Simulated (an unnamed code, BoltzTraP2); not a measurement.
# Carriers in GaAs

How do electrons and holes move in GaAs? Find the band edges, their curvature and the transport coefficients against doping.

Program: the unnamed code. Level of theory: DFT LDA, scalar-relativistic, plane waves, PAW. Results are calculated unless marked as measured.

## (1) Set-up

The structure is hexagonal, space group P6_3mc (No. 186). The conventional cell has a = 3.994 Å, b = 3.994 Å, c = 6.586 Å, α = 90.00°, β = 90.00°, γ = 120.00°. Nearest to Ga lie 4 As at 2.45 to 2.46 Å. Nearest to As lie 4 Ga at 2.45 to 2.46 Å. Farther neighbours are not listed.

## (2) A first look on a coarse mesh

A cheap first run: it tells metal from semiconductor and sets the mesh and the occupations of what follows.

Contents of input.yaml:

```yaml
crystal:
  lattice:
    - [3.99359, 0.0, 0.0]
    - [-1.996795, 3.458551, 0.0]
    - [0.0, 0.0, 6.586109]
  atoms:
    - { symbol: Ga, position: [0.333333, 0.666667, 0.999984] }
    - { symbol: Ga, position: [0.666667, 0.333333, 0.499984] }
    - { symbol: As, position: [0.333333, 0.666667, 0.374016] }
    - { symbol: As, position: [0.666667, 0.333333, 0.874016] }
kpoints:
  mp_grid: { grid: [6, 6, 4] }
hamiltonian:
  xc: lda
scf:
  occupations: { method: gaussian, width: 0.1 }
output:
  forces: true
  stress: true
  eigenvalues: true
```

Run with:

```
$ dft run input.yaml --threads 2 --pin off --max-ram 5120MiB --backend cpu --events-out ev --progress --plain --runs-dir out
```

Numbers of over 12 decimals in the logs are rounded to 6 here.

Log:

```text
Warning: the atoms were moved onto the symmetric positions of the space group found under crystal.symmetry.tolerance 1.0e-5 (fractional; no operation is sought that the atoms, as they stand in a round, miss by more than twice it, and no atom is moved by as much as it), and the run uses the moved positions. Before a round's move an operation carried an atom to 3.99e-6 Å from where it should land, the largest such dist [...]
Engine: dft, x86_64-unknown-linux-gnu
Pseudopotentials: kind: paw
Pseudopotential: Ga, paw, valence charge 13, recommended cutoff 420 eV (normal), Ga.paw
Pseudopotential: As, paw, valence charge 15, recommended cutoff 420 eV (normal), As.paw
Functional definition: SPW92
  exchange = slater_x
  correlation = pw_c
Crystal: 4 atoms, lattice volume = 90.968 Å³
Basis set: ecut = 420 eV, 1763 PW (Γ)
Bands: 34, of which v1, the nominal top of the filled ones, is band 28 counted from 1 (27 counted from 0)
Symmetry: 12 space group operations
Space group: P63mc (ITA 186), of the structure as read, at distance tolerance 4.5e-5 Å
k-points: 21 of 144 (time reversal used)
Non-local potential: Ga, projectors of the file, l = 0: 2, l = 1: 2, l = 2: 3, l = 3: 1
Non-local potential: As, projectors of the file, l = 0: 2, l = 1: 2, l = 2: 3, l = 3: 1
PAW form: soft (Blöchl's): semilocal exchange-correlation on the pseudo side does not see the compensation charge
PAW frozen core: Ga, regenerated for the run's functional, and the local potential with it (the file was generated under x = pbe(κ = 0.804, μ = 0.219515), c = pbe(β = 0.066725))
PAW frozen core: As, regenerated for the run's functional, and the local potential with it (the file was generated under x = pbe(κ = 0.804, μ = 0.219515), c = pbe(β = 0.066725))
PAW one-centre angular grid: Ga, 590 points (default); XC on 64 Gauss nodes
PAW one-centre angular grid: As, 590 points (default); XC on 64 Gauss nodes
Initial density: superposition of atomic densities (neutral atoms: chi_scale 0, normalization atom), corrected by the library's trained network
Initial wavefunctions: pseudopotential atomic-orbital guess
Functional: x = slater, c = lda
SCF iter   1: F=—  HF=-16962.505075 eV  |F-HF|=—  |Δ(HF+E_count)|=         —  Δρ=4.66e-3  dr2=1.22e-2  ethr=1.77e-3  ⟨swp⟩=5.6  Hψ=2729  notcnv=0
preconditioner: auto → Resta (q_TF=auto, 2.516 Å⁻¹)  ε∞=3.6  [insulator: Δε(μ)=0.216 eV  Ē_g=14.602 eV  σ=0.100 eV  W_gap=0.87  n_scr=22 (ndim 8)  ℏωp=23.4 eV  f_vac=0.083  D(μ)=0.07/eV (n_scr^D=0)  ε∞_Penn≈3.6]
SCF iter   2: F=—  HF=-16962.499119 eV  |F-HF|=—  |Δ(HF+E_count)|=   5.96e-3  Δρ=2.65e-3  dr2=3.09e-3  ethr=2.18e-5  ⟨swp⟩=2.0  Hψ=1470  notcnv=0
SCF iter   3: F=—  HF=-16962.498731 eV  |F-HF|=—  |Δ(HF+E_count)|=   3.88e-4  Δρ=5.43e-4  dr2=2.43e-4  ethr=5.53e-6  ⟨swp⟩=2.0  Hψ=893  notcnv=0
SCF iter   4: F=—  HF=-16962.498641 eV  |F-HF|=—  |Δ(HF+E_count)|=   9.08e-5  Δρ=2.26e-4  dr2=3.65e-5  ethr=4.34e-7  ⟨swp⟩=2.0  Hψ=1061  notcnv=0  defer=2
SCF iter   5: F=—  HF=-16962.498629 eV  |F-HF|=—  |Δ(HF+E_count)|=   1.13e-5  Δρ=7.28e-5  dr2=5.78e-6  ethr=6.51e-8  ⟨swp⟩=2.0  Hψ=901  notcnv=0  defer=2
SCF iter   6: F=—  HF=-16962.498631 eV  |F-HF|=—  |Δ(HF+E_count)|=   1.26e-6  Δρ=1.15e-5  dr2=1.80e-7  ethr=1.03e-8  ⟨swp⟩=2.0  Hψ=809  notcnv=0  defer=2
SCF iter   7: F=-16962.498631 eV  HF=-16962.498631 eV  |F-HF|=1.94e-9  |Δ(HF+E_count)|=   6.81e-8  Δρ=1.90e-6  dr2=3.60e-9  ethr=1.79e-10  ⟨swp⟩=7.3  Hψ=2800  notcnv=0
SCF 1 converged in 7 iterations: F = -16962.498631 eV  dr2 = 3.60e-9
  greatest PAW one-centre occupation: 0.999 electrons in one spin orbital (limit 2), on the As atom at site 3 (counted from 0), in its partial waves of l = 2
SCF converged after 7 iterations
Free energy (F): -16962.498631 eV
Harris-Foulkes:  -16962.498631 eV  (|F-HF|=1.94e-9)
Internal energy: -16962.498368 eV  (E = F + TS)
E sigma→0 (E₀):  -16962.498499 eV
Entropy (-TS):   -0.000263 eV (-0.066 meV/atom)
Fermi energy:    8.011769 eV
--- Per-component energies (eV) ---
  E_band       = -651.762211
  E_kinetic    = 440.121884
  E_local      = -7888.391963  (includes V_loc(G=0)·N_el)
  E_nonlocal   = -476.944455
  E_hartree    = 3962.679549
  E_xc         = -295.528705
  E_vxc        = -276.396737  (∫ρ·V_xc dr)
  E_paw        = -7333.895044  (= ΣΔE_a)
  E_vpaw       = -375.511555  (= ΣTr[D̂ρ^β])
  E_aug_tail   = -0.000259  (compensation charges beyond the density's cutoff)
  E_ewald      = -5378.146795
  E_core_change = 7.607420  (= ΣΔE_core)
  E_smearing   = -0.000263  (= −TS)
  E_closure    = 0.000000  (closes the sum)
  Σ components = -16962.498631   (vs F -16962.498631, Δ=0.00e0)
--- Forces (eV/Å), atoms counted from 1 ---
  atom   1  Ga     0.00000000    -0.00000000     0.00043953
  atom   2  Ga     0.00000000     0.00000000     0.00043953
  atom   3  As     0.00000000     0.00000000    -0.00043900
  atom   4  As     0.00000000     0.00000000    -0.00043900
  max |Σ_I F_I| component: 1.06e-6 eV/Å
--- Stress (GPa, compression-positive) ---
       -2.278472       0.000000       0.000000
        0.000000      -2.278472       0.000000
       -0.000000       0.000000      -2.525976
  P = ⅓ Tr σ = -2.3610 GPa (-23.610 kbar)
--- Band table (eV; the first three rows and the last of 21) ---
  k-point 0: bands = [... 24 lower, 6.6323, 7.6905, 7.8806, 7.8806, 8.1196, 8.4334, 11.3112, 11.3112, ... 2 higher]
  k-point 1: bands = [... 24 lower, 6.7776, 6.7776, 7.6443, 7.6443, 8.6289, 9.4708, 11.5474, 11.5474, ... 2 higher]
  k-point 2: bands = [... 24 lower, 7.1689, 7.1689, 7.1689, 7.1689, 9.1624, 9.1624, 12.1317, 12.1317, ... 2 higher]
  k-point 20: bands = [... 24 lower, 4.0063, 4.0063, 6.1276, 6.1276, 9.8171, 9.8171, 12.5082, 12.5082, ... 2 higher]
```

Wall time 2.2 s (2 threads of Intel Xeon Platinum 8259CL at 2.50GHz (Skylake/Cascade Lake), shared host); peak memory 0.4 GiB.

This step gave:

```yaml
free_energy: -16962.4986 eV
energy_at_zero_smearing: -16962.4985 eV
pressure: -2.361 GPa
energy_per_atom: -4240.6246 eV
volume_per_atom: 22.74 Å³
vbm_k: 0, 0, 0
cbm_k: 0, 0, 0
gap_on_the_ground_state_mesh: 0.2390 eV
direct_gap_on_the_ground_state_mesh: 0.2390 eV
```

The cell starts stretched (-2.4 GPa), and the mesh shows a gap of 0.24 eV.

## (3) Relaxing the structure

Gaps and masses hang on the geometry, which is therefore relaxed at this level first.

input.yaml, the sections that differ from step 2:

```yaml
kpoints:
  mp_grid: { grid: [12, 12, 6] }
scf:
  occupations: { method: gaussian, width: 0.01 }
relax:
  adjacent_minimum: "off"
  f_tol: 0.005
  max_steps: 80
  cell: { stress_tol: 0.05 }
# crystal, hamiltonian, output: as in step 2
```

Log:

```text
[...]
Crystal: 4 atoms, lattice volume = 90.968 Å³
Basis set: ecut = 420 eV, 1763 PW (Γ)
Bands: 34, of which v1, the nominal top of the filled ones, is band 28 counted from 1 (27 counted from 0)
Symmetry: 12 space group operations
[...]
k-points: 76 of 864 (time reversal used)
[...]
SCF iter   1: F=—  HF=-16962.532888 eV  |F-HF|=—  |Δ(HF+E_count)|=         —  Δρ=4.93e-3  dr2=1.41e-2  ethr=1.77e-3  ⟨swp⟩=6.1  Hψ=9523  notcnv=0
[...]
SCF iter   7: F=-16962.526448 eV  HF=-16962.526448 eV  |F-HF|=2.42e-8  |Δ(HF+E_count)|=   5.44e-8  Δρ=4.57e-6  dr2=1.54e-8  ethr=1.79e-10  ⟨swp⟩=7.8  Hψ=10623  notcnv=0
SCF 1 converged in 7 iterations: F = -16962.526448 eV  dr2 = 1.54e-8
[...]
relax step   1: F+E_penalty+E_count = -16962.52644824 eV  Δ(F+E_penalty+E_count) = +0.000e0 eV  max|allowed force component| = 2.503e-3 eV/Å  Δτ_max = 0.0000 Å  P = -2.351 GPa  Ω = 90.968 Å³  (7 SCF iters, dr2 threshold 1.00e-7 eV, accepted)
Crystal: 4 atoms, lattice volume = 88.328 Å³
Basis set: ecut = 420 eV, 1761 PW (Γ)
[...]
iter 1 solved again at ethr=3.12e-6 eV; its pass at ethr=3.10e-3 eV (dr2=1.75e-3 eV) is discarded
[...]
SCF iter   5: F=-16962.549720 eV  HF=-16962.549720 eV  |F-HF|=3.11e-8  |Δ(HF+E_count)|=   1.70e-6  Δρ=1.16e-5  dr2=1.49e-7  ethr=7.14e-10  ⟨swp⟩=3.0  Hψ=9998  notcnv=0
SCF 2 converged in 5 iterations: F = -16962.549720 eV  dr2 = 1.49e-7
relax step   2: F+E_penalty+E_count = -16962.54972011 eV  Δ(F+E_penalty+E_count) = -2.327e-2 eV  max|allowed force component| = 8.291e-4 eV/Å  Δτ_max = 0.0003 Å  P = -0.360 GPa  Ω = 88.328 Å³  energy of the carried Pulay correction = +4.821e-4 eV  (5 SCF iters, dr2 threshold 4.00e-7 eV, accepted)
Crystal: 4 atoms, lattice volume = 87.867 Å³
[...]
SCF iter   4: F=-16962.550294 eV  HF=-16962.550294 eV  |F-HF|=4.75e-8  |Δ(HF+E_count)|=   6.89e-7  Δρ=1.41e-5  dr2=1.71e-7  ethr=6.14e-10  ⟨swp⟩=5.2  Hψ=11005  notcnv=0
SCF 3 converged in 4 iterations: F = -16962.550294 eV  dr2 = 1.71e-7
relax step   3: F+E_penalty+E_count = -16962.55029377 eV  Δ(F+E_penalty+E_count) = -5.737e-4 eV  max|allowed force component| = 1.255e-3 eV/Å  Δτ_max = 0.0005 Å  P = +0.024 GPa  Ω = 87.867 Å³  energy of the carried Pulay correction = +5.678e-4 eV  (4 SCF iters, dr2 threshold 3.44e-7 eV, accepted)
[...]
SCF iter   7: F=-16962.549748 eV  HF=-16962.549748 eV  |F-HF|=7.28e-12  |Δ(HF+E_count)|=  5.09e-11  Δρ=4.82e-8  dr2=2.07e-12  ethr=1.00e-12  ⟨swp⟩=4.0  Hψ=8422  notcnv=0
SCF 4 converged in 7 iterations: F = -16962.549748 eV  dr2 = 2.07e-12
[...]
relax step   4: F+E_penalty+E_count = -16962.54974768 eV  Δ(F+E_penalty+E_count) = +5.461e-4 eV  max|allowed force component| = 1.255e-3 eV/Å  Δτ_max = 0.0000 Å  P = +0.022 GPa  Ω = 87.867 Å³  stress off target by 2.93e-2 GPa  SCF on the basis re-selected at this cell (its energy is not comparable with the rows above)  (7 SCF iters)
basis re-selected at this cell: Δ(F+E_penalty+E_count) = +5.461e-4 eV, ΔP = -0.002 GPa vs the last step (what re-selecting the basis moved, of the pressure what is left beyond the Pulay correction that the steps carried, after the strain that the cell walked since its last selection, with what the two solves' SCF thresholds leave and, on support functions, any second-order correction that the steps lacked; it is no m [...]
SCF converged after 7 iterations
Free energy (F): -16962.549748 eV
[...]
Internal energy: -16962.549748 eV  (E = F + TS)
E sigma→0 (E₀):  -16962.549748 eV
Fermi energy:    8.606077 eV
[...]
--- Forces (eV/Å), atoms counted from 1 ---
  atom   1  Ga     0.00000000     0.00000000    -0.00125522
  atom   2  Ga    -0.00000000    -0.00000000    -0.00125522
  atom   3  As     0.00000000     0.00000000     0.00125521
  atom   4  As     0.00000000    -0.00000000     0.00125521
  max |Σ_I F_I| component: 1.36e-8 eV/Å
--- Stress (GPa, compression-positive) ---
        0.029326      -0.000000      -0.000000
        0.000000       0.029326       0.000000
       -0.000000       0.000000       0.008131
  P = ⅓ Tr σ = 0.0223 GPa (0.223 kbar)
--- Band table (eV; the first three rows and the last of 76) ---
  k-point 0: bands = [... 24 lower, 7.0504, 8.1543, 8.3577, 8.3577, 8.8543, 9.0012, 11.7877, 11.7877, ... 2 higher]
  k-point 1: bands = [... 24 lower, 7.1186, 7.1186, 8.2398, 8.2398, 9.0907, 9.8362, 11.8996, 11.8996, ... 2 higher]
  k-point 2: bands = [... 24 lower, 7.3146, 7.3146, 7.9503, 7.9503, 9.3529, 10.1399, 12.2009, 12.2009, ... 2 higher]
  k-point 75: bands = [... 24 lower, 4.2997, 4.2997, 6.5195, 6.5195, 10.3387, 10.3387, 12.9736, 12.9736, ... 2 higher]
--- Relaxed structure (3 steps of the walk, 3 accepted, 1 SCFs on fresh bases) ---
  F+E_penalty+E_count = -16962.54974768 eV   max|allowed force component| = 1.255e-3 eV/Å   (the final SCF, on the basis selected at the relaxed cell)
  cell:  # Å, volume = 87.8667 Å³
    - [3.947163, 0.0, 0]
    - [-1.973582, 3.418344, 0]
    - [0, 0, 6.512134]
  atoms:
    - { symbol: Ga, position: [0.333333, 0.666667, 1.000099] }
    - { symbol: Ga, position: [0.666667, 0.333333, 0.500099] }
    - { symbol: As, position: [0.333333, 0.666667, 0.373901] }
    - { symbol: As, position: [0.666667, 0.333333, 0.873901] }
```

Run time: 32 s. Hardware: 2 threads; peak memory 0.53 GiB.

Step by step:

```
step  energy less that of the first step (eV)  largest force component (eV/Å)  pressure (GPa)  volume (Å³)
   1                                   0.0000                          0.0025           -2.35        90.97
   2                                  -0.0233                          0.0008           -0.36        88.33
   3                                  -0.0238                          0.0013            0.02        87.87
  4*                                  -0.0233                          0.0013            0.02        87.87
```

Relaxation steps marked * repeat the geometry before them on a plane-wave basis chosen anew for their cell, so energy and pressure can jump there.

Forces are held to the 12 operations that the run works with; a distortion that breaks them can't arise in this run.

```
conventional cell, symmetrised  before  after  change
                         a (Å)   3.994  3.947  -1.2 %
                         b (Å)   3.994  3.947  -1.2 %
                         c (Å)   6.586  6.512  -1.1 %
              volume (Å³/atom)   22.74  21.97  -3.4 %
```

This step gave:

```yaml
free_energy: -16962.5497 eV
pressure: 0.02226 GPa
energy_per_atom: -4240.6374 eV
volume_per_atom: 21.97 Å³
gap_on_the_ground_state_mesh: 0.4966 eV
direct_gap_on_the_ground_state_mesh: 0.4966 eV
```

The relaxation ends with a largest force component of 0.0013 eV/Å and a pressure of 0.02 GPa.

## (4) Tight relaxation

The runs that follow take small differences, which need a base closer to rest than an ordinary relaxation gives.

Contents of input.yaml:

```yaml
crystal:
  lattice:
    - [3.9471632949, 0.0, 0.0]
    - [-1.9735816474, 3.4183436862, 0.0]
    - [0.0, 0.0, 6.5121343568]
  atoms:
    - { symbol: Ga, position: [0.3333333333, 0.6666666667, 1.0000989089] }
    - { symbol: Ga, position: [0.6666666667, 0.3333333333, 0.5000989089] }
    - { symbol: As, position: [0.3333333333, 0.6666666667, 0.3739010911] }
    - { symbol: As, position: [0.6666666667, 0.3333333333, 0.8739010911] }
kpoints:
  mp_grid: { grid: [12, 12, 6] }
hamiltonian:
  xc: lda
scf:
  occupations: { method: fixed }
output:
  forces: true
  stress: true
  eigenvalues: true
relax:
  adjacent_minimum: "off"
  f_tol: 0.001
  max_steps: 60
  cell: { stress_tol: 0.01 }
```

Log:

```text
[...]
Crystal: 4 atoms, lattice volume = 87.867 Å³
Basis set: ecut = 420 eV, 1761 PW (Γ)
Bands: 34, of which v1, the nominal top of the filled ones, is band 28 counted from 1 (27 counted from 0)
Symmetry: 12 space group operations
[...]
k-points: 76 of 864 (time reversal used)
[...]
--- Relaxed structure (3 steps of the walk, 3 accepted, 1 SCFs on fresh bases) ---
[...]
cell:  # Å, volume = 87.8934 Å³
    - [3.947841, -2.8872402875869165e-11, 0]
    - [-1.973921, 3.418931, 0]
    - [0, 0, 6.511881]
  atoms:
    - { symbol: Ga, position: [0.333333, 0.666667, 1.000073] }
    - { symbol: Ga, position: [0.666667, 0.333333, 0.500073] }
    - { symbol: As, position: [0.333333, 0.666667, 0.373927] }
    - { symbol: As, position: [0.666667, 0.333333, 0.873927] }
[key lines of the parts left out:]
SCF converged after 7 iterations
Free energy (F): -16962.549751 eV
Fermi energy:    8.352683 eV
P = ⅓ Tr σ = 0.0002 GPa (0.002 kbar)
```

Wall time 32 s (2 threads); peak memory 0.49 GiB; 63 s of CPU time.

Little changed from the start: no atom moved by 0.005 Å and no cell edge by 0.1 %.

This step gave:

* free energy: -16962.5498 eV
* pressure: 1.86e-4 GPa
* gap on the ground-state mesh: 0.4955 eV
* direct gap on the ground-state mesh: 0.4955 eV

## (5) Bands over the whole zone

A mesh of 18×18×10 points at fixed density shows where the extrema lie and feeds the interpolation.

Contents of input.yaml:

```yaml
crystal:
  lattice:
    - [3.9478414294, 0.0, 0.0]
    - [-1.9739207147, 3.418930968, 0.0]
    - [0.0, 0.0, 6.5118808984]
  atoms:
    - { symbol: Ga, position: [0.3333333333, 0.6666666667, 1.0000728655] }
    - { symbol: Ga, position: [0.6666666667, 0.3333333333, 0.5000728655] }
    - { symbol: As, position: [0.3333333333, 0.6666666667, 0.3739271345] }
    - { symbol: As, position: [0.6666666667, 0.3333333333, 0.8739271345] }
kpoints:
  mp_grid: { grid: [12, 12, 6] }
  band_path:
    path:
      - [[0.0, 0.0, 0.0], [0.5, 0.0, 0.0], [0.33333333, 0.33333333, 0.0], [0.0, 0.0, 0.0], [0.0, 0.0, 0.5], [0.5, 0.0, 0.5], [0.33333333, 0.33333333, 0.5], [0.0, 0.0, 0.5]]
      - [[0.5, 0.0, 0.5], [0.5, 0.0, 0.0]]
      - [[0.33333333, 0.33333333, 0.5], [0.33333333, 0.33333333, 0.0]]
    npoints: 8
hamiltonian:
  xc: lda
scf:
  occupations: { method: gaussian, width: 0.01 }
  n_extra_bands: 10
output:
  eigenvalues: true
  boltztrap: { nscf_kmesh: [18, 18, 10] }
checkpoint:
  read: start.run
  write: ck
  compress: false
  write_wavefunctions: false
  write_every: 100000
```

Log:

```text
[...]
Crystal: 4 atoms, lattice volume = 87.893 Å³
Basis set: ecut = 420 eV, 1761 PW (Γ)
Bands: 38, of which v1, the nominal top of the filled ones, is band 28 counted from 1 (27 counted from 0)
Symmetry: 12 space group operations
[...]
k-points: 76 of 864 (time reversal used)
[...]
SCF iter   3: F=-16962.549751 eV  HF=-16962.549751 eV  |F-HF|=1.06e-10  |Δ(HF+E_count)|=  2.15e-10  Δρ=2.96e-7  dr2=3.79e-11  ethr=1.00e-12  ⟨swp⟩=1.0  Hψ=6840  notcnv=0
SCF 1 converged in 3 iterations: F = -16962.549751 eV  dr2 = 3.79e-11
[...]
NSCF: frozen V_eff on 75 k-points
[...]
SCF converged after 3 iterations
Free energy (F): -16962.549751 eV
[...]
Internal energy: -16962.549751 eV  (E = F + TS)
E sigma→0 (E₀):  -16962.549751 eV
Fermi energy:    8.600479 eV
[...]
--- Band table (eV; the first three rows and the last of 76) ---
  k-point 0: bands = [... 24 lower, 7.0454, 8.1518, 8.3527, 8.3527, 8.8481, 8.9935, 11.7826, 11.7826, ... 6 higher]
  k-point 1: bands = [... 24 lower, 7.1136, 7.1136, 8.2347, 8.2347, 9.0830, 9.8301, 11.8944, 11.8944, ... 6 higher]
  k-point 2: bands = [... 24 lower, 7.3096, 7.3096, 7.9453, 7.9453, 9.3454, 10.1330, 12.1957, 12.1957, ... 6 higher]
  k-point 75: bands = [... 24 lower, 4.2969, 4.2969, 6.5171, 6.5171, 10.3352, 10.3352, 12.9711, 12.9711, ... 6 higher]
```

The job ended after 26 s (2 threads; peak memory 0.65 GiB; 52 s of CPU time).

Electronic bands along the path, in eV, zero at the Fermi level of the run; v1 is the highest filled band, c1 the lowest empty one:

```
    point     v4     v3     v2     v1    c1    c2    c3    c4
        Γ  -1.55  -0.45  -0.25  -0.25  0.25  0.39  3.18  3.18
  halfway  -3.85  -2.48  -1.37  -0.96  1.38  2.08  3.79  4.15
        M  -4.57  -3.10  -2.82  -1.53  0.93  2.02  3.45  4.27
  halfway  -4.59  -3.80  -2.94  -2.54  2.37  2.65  3.41  5.07
        K  -5.02  -3.48  -3.48  -3.22  1.77  4.55  4.55  6.08
  halfway  -4.35  -3.21  -1.62  -1.53  2.59  2.68  3.30  3.73
        Γ  -1.55  -0.45  -0.25  -0.25  0.25  0.39  3.18  3.18
  halfway  -1.40  -1.40  -0.50  -0.50  0.59  1.53  3.42  3.42
        A  -0.99  -0.99  -0.99  -0.99  1.15  1.15  4.03  4.03
  halfway  -2.82  -2.82  -1.85  -1.85  1.75  1.75  3.85  3.85
        L  -2.57  -2.57  -2.44  -2.44  0.93  0.93  2.57  2.57
  halfway  -3.63  -3.63  -2.22  -2.22  1.57  1.57  3.64  3.64
        H  -4.30  -4.30  -2.08  -2.08  1.74  1.74  4.37  4.37
  halfway  -2.74  -2.74  -2.53  -2.53  2.57  2.57  3.70  3.70
        A  -0.99  -0.99  -0.99  -0.99  1.15  1.15  4.03  4.03
jump to L  -2.57  -2.57  -2.44  -2.44  0.93  0.93  2.57  2.57
  halfway  -3.89  -2.92  -2.32  -1.84  0.99  1.08  3.35  3.86
        M  -4.57  -3.10  -2.82  -1.53  0.93  2.02  3.45  4.27
jump to H  -4.30  -4.30  -2.08  -2.08  1.74  1.74  4.37  4.37
  halfway  -4.83  -3.61  -2.84  -2.84  2.54  2.98  2.98  5.92
        K  -5.02  -3.48  -3.48  -3.22  1.77  4.55  4.55  6.08
```

On this path the gap is direct, 0.50 eV, with the valence top at Γ and the conduction bottom at Γ.

(Part 1 of 3 ends here.)

[Launcher and loader lines and one remark on files are left out of these logs.]

[Logs are printed without paths, hosts, clocks, repeated set-up lines and the standing remarks that a program may print on its own settings, such as how far it seeks lower states.]

[Hosts, paths, dates, database ids (printed as entryN), source tags and the programs' standing remarks are cut or masked in the printed files.]
